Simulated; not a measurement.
# The valence band of RaF2 as photoemission sees it, part 2 of 2

What would valence photoemission of RaF2 look like, and what sets its shape?

DFT, r2SCAN, plane-wave PAW, default files, scalar-relativistic (the session's first sound run).

So far. Step 2 (Self-consistent run, DOS and bands): At this level the gap is 6.65 eV on the path. Step 5 (With LDA): At this level the gap is 5.71 eV on the path.

The database entry behind the starting cell is an old determination (1936), so it need not match the best structure at ambient conditions.

## 6. With RPBE

This step: DFT, RPBE, plane-wave PAW, default files, scalar-relativistic.

The run is repeated with RPBE on the same cell, to see how much the levels hang on the functional.

File input.yaml:

```yaml
crystal:
  lattice:
    - [0.0, 3.184, 3.184]
    - [3.184, 0.0, 3.184]
    - [3.184, 3.184, 0.0]
  atoms:
    - { symbol: Ra, position: [0.0, 0.0, 0.0] }
    - { symbol: F, position: [0.75, 0.75, 0.75] }
    - { symbol: F, position: [0.25, 0.25, 0.25] }
kpoints:
  mp_grid: { grid: [8, 8, 8] }
  band_path:
    path:
      - [[0.0, 0.0, 0.0], [0.5, 0.0, 0.5], [0.625, 0.25, 0.625]]
      - [[0.375, 0.375, 0.75], [0.0, 0.0, 0.0], [0.5, 0.5, 0.5], [0.5, 0.25, 0.75], [0.5, 0.0, 0.5]]
    npoints: 15
scf:
  occupations: { method: fermi_dirac, width: 0.02 }
  n_extra_bands: 10
hamiltonian:
  xc: rpbe
  pseudopotentials: { kind: paw }
output:
  forces: true
  stress: true
  dos:
    projected: true
    de: 0.05
    e_range: [-30, 12]
    nscf_kmesh: { grid: [12, 12, 12] }
  fatbands: true
```

The run is started by

```console
> dft run input.yaml --threads 2 --pin off --max-ram 4096MiB --backend cpu --events-out ev --progress --plain --runs-dir out
```

The job ended after 18 s (2 threads of Arm Neoverse N1, shared host; peak memory 0.46 GiB).

Numbers from this step:

```
free energy                                    : -17002.4401 eV
Fermi energy                                   : 8.176 eV
pressure                                       : 4.470 GPa
gap on the k-mesh                              : 6.346 eV
share of occupied states in no projected shell : 0.0082 of the occupied states in the window
gap on the path                                : 6.346 eV
least direct gap on the path                   : 6.507 eV
```

The electronic bands at the labelled points (eV, zero at the valence-band maximum; v1 is the highest filled band, c1 the lowest empty one):

| point | v4 | v3 | v2 | v1 |
| --- | --- | --- | --- | --- |
| Γ | -1.42 | -0.16 | -0.16 | -0.16 |
| 0.47 of the way | -0.96 | -0.83 | -0.07 | -0.07 |
| X | -0.44 | -0.31 | -0.13 | -0.13 |
| 0.47 of the way | -0.38 | -0.31 | -0.19 | -0.15 |
| U | -0.35 | -0.35 | -0.21 | -0.18 |
| jump to K | -0.35 | -0.35 | -0.21 | -0.18 |
| 0.47 of the way | -0.73 | -0.73 | -0.25 | -0.02 |
| Γ | -1.42 | -0.16 | -0.16 | -0.16 |
| 0.47 of the way | -0.92 | -0.46 | -0.17 | -0.17 |
| L | -0.76 | -0.29 | -0.13 | -0.13 |
| 0.47 of the way | -0.78 | -0.31 | -0.16 | -0.09 |
| W | -0.35 | -0.34 | -0.29 | -0.29 |
| 0.47 of the way | -0.39 | -0.33 | -0.24 | -0.19 |
| X | -0.44 | -0.31 | -0.13 | -0.13 |

Of the projections kept (Ra s, Ra p, F p, not projected), the largest for each band there; the rest of the weight can lie on other orbitals:

| point | v4 | v3 | v2 | v1 |
| --- | --- | --- | --- | --- |
| Γ | F p 0.97 | F p 0.95 | F p 0.95 | F p 0.95 |
| X | F p 0.99 | F p 0.99 | F p 0.88 | F p 0.88 |
| U | F p 0.99 | F p 0.88 | F p 0.96 | F p 0.89 |
| K | F p 0.99 | F p 0.88 | F p 0.96 | F p 0.89 |
| Γ | F p 0.97 | F p 0.95 | F p 0.95 | F p 0.95 |
| L | F p 0.93 | F p 0.92 | F p 0.92 | F p 0.92 |

Side by side:

| quantity | this run | base run | difference |
| --- | --- | --- | --- |
| gap on the path (eV) | 6.346 | 6.6499 | -0.304 |
| least direct gap on the path (eV) | 6.5067 | 6.8246 | -0.318 |
| gap on the k-mesh (eV) | 6.3460 | 6.6499 | -0.304 |

One result that differs is the least direct gap on the path, 6.51 eV against 6.82 eV.

At this level the gap is 6.35 eV on the path.

## 7. Other settings

This step: DFT, r2SCAN, plane-wave PAW, default files, with spin-orbit coupling; changed: hamiltonian.pseudopotentials = {"kind": "paw_fr"}, magnetization = {"noncollinear": true, "spin_orbit": true}, crystal.symmetry = {"detect": false}.

Other settings are tried.

File input.yaml:

```yaml
crystal:
  lattice:
    - [0.0, 3.184, 3.184]
    - [3.184, 0.0, 3.184]
    - [3.184, 3.184, 0.0]
  atoms:
    - { symbol: Ra, position: [0.0, 0.0, 0.0] }
    - { symbol: F, position: [0.75, 0.75, 0.75] }
    - { symbol: F, position: [0.25, 0.25, 0.25] }
  symmetry: { detect: false }
kpoints:
  mp_grid: { grid: [8, 8, 8] }
scf:
  occupations: { method: fermi_dirac, width: 0.02 }
  n_extra_bands: 10
hamiltonian:
  xc: r2scan
  pseudopotentials: { kind: paw_fr }
output:
  forces: true
  stress: true
  dos:
    projected: true
    de: 0.05
    e_range: [-30, 12]
    nscf_kmesh: { grid: [12, 12, 12] }
magnetization:
  noncollinear: true
  spin_orbit: true
```

Elapsed: 4.1 min, on 2 threads; peak memory 3.4 GiB.

The run was cut off at its time limit.

## 8. Other settings

This step: DFT, r2SCAN, plane-wave PAW, default files, scalar-relativistic; changed: scf.lower_state_search = "full".

input.yaml, the sections that differ from step 7:

```yaml
crystal:
  lattice:
    - [0.0, 3.184, 3.184]
    - [3.184, 0.0, 3.184]
    - [3.184, 3.184, 0.0]
  atoms:
    - { symbol: Ra, position: [0.0, 0.0, 0.0] }
    - { symbol: F, position: [0.75, 0.75, 0.75] }
    - { symbol: F, position: [0.25, 0.25, 0.25] }
scf:
  occupations: { method: fermi_dirac, width: 0.02 }
  n_extra_bands: 10
  lower_state_search: full
hamiltonian:
  xc: r2scan
  pseudopotentials: { kind: paw }
# kpoints, output: as in step 7
# magnetization: removed
```

Run time: 4.1 min. Hardware: 2 threads; peak memory 1.2 GiB.

The run was cut off at the time limit after its SCF cycle had converged; no result of it is taken.

## 9. What came out

```yaml
least_gap_on_the_mesh_and_the_path: 6.65 eV
strongest_listed_peak_within_13_ev_of_the_zero_at_1486p7_ev: 6.6 eV binding, mostly Ra 6p
strongest_listed_peak_within_13_ev_of_the_zero_at_21p2_ev: 6.6 eV binding, mostly Ra 6p
r2scan_30_s_on_2_threads: gap 6.65 eV, highest Al Kα peak within 13 eV at 6.6 eV (Ra 6p)
spin_orbit_4p8_min_on_2_threads: gap 6.43 eV, highest Al Kα peak within 13 eV at 5.5 eV (Ra 6p)
lda_18_s_on_2_threads: gap 5.71 eV, highest Al Kα peak within 13 eV at 6.6 eV (Ra 6p)
rpbe_18_s_on_2_threads: gap 6.35 eV, highest Al Kα peak within 13 eV at 6.6 eV (Ra 6p)
```

In words: RaF2 is an insulator or semiconductor at the base level (gap 6.65 eV), and its valence spectrum changes with photon energy as the shells' cross sections do. At 21.2 eV the valence spectrum has its highest listed peaks within 10.8 eV at 0.1 eV (F 2p), 0.8 eV (F 2p) and 6.6 eV (Ra 6p). At 1486.7 eV the valence spectrum has its highest listed peak within 13 eV at 6.6 eV (Ra 6p), and the deeper F 2s line at 20.3 eV is higher still. The shell named is the one with most of the intensity, cross sections included, not always the one with most states there. With spin-orbit coupling on, the gap on the path moves from 6.65 to 6.43 eV. With LDA, the gap on the path moves from 6.65 to 5.71 eV. With RPBE, the gap on the path moves from 6.65 to 6.35 eV. At 21.2 eV the area is led by Ra 6p (55 %), at 9251.7 eV by Ra 6p (61 %). These are Kohn–Sham levels; self-energy shifts and satellites are missing. Each run has its own recipe for the spectra (widths, photon energies, in some runs the light), so peak heights and places can differ between runs for that reason too. Semilocal Kohn–Sham gaps are too small as a rule.

[Logs are printed without paths, hosts, clocks, repeated set-up lines and the standing remarks that a program may print on its own settings, such as how far it seeks lower states.]

[Hosts, paths, dates, database ids (printed as entryN), source tags and the programs' standing remarks are cut or masked in the printed files.]

[Maps of the electrostatic potential energy from the program leave out the sawtooth potential of an applied field or a dipole correction, so their vacuum need not be flat; work functions include it.]

[Peak lists hold at most the 14 tallest peaks of each spectrum; further lines can be left out.]
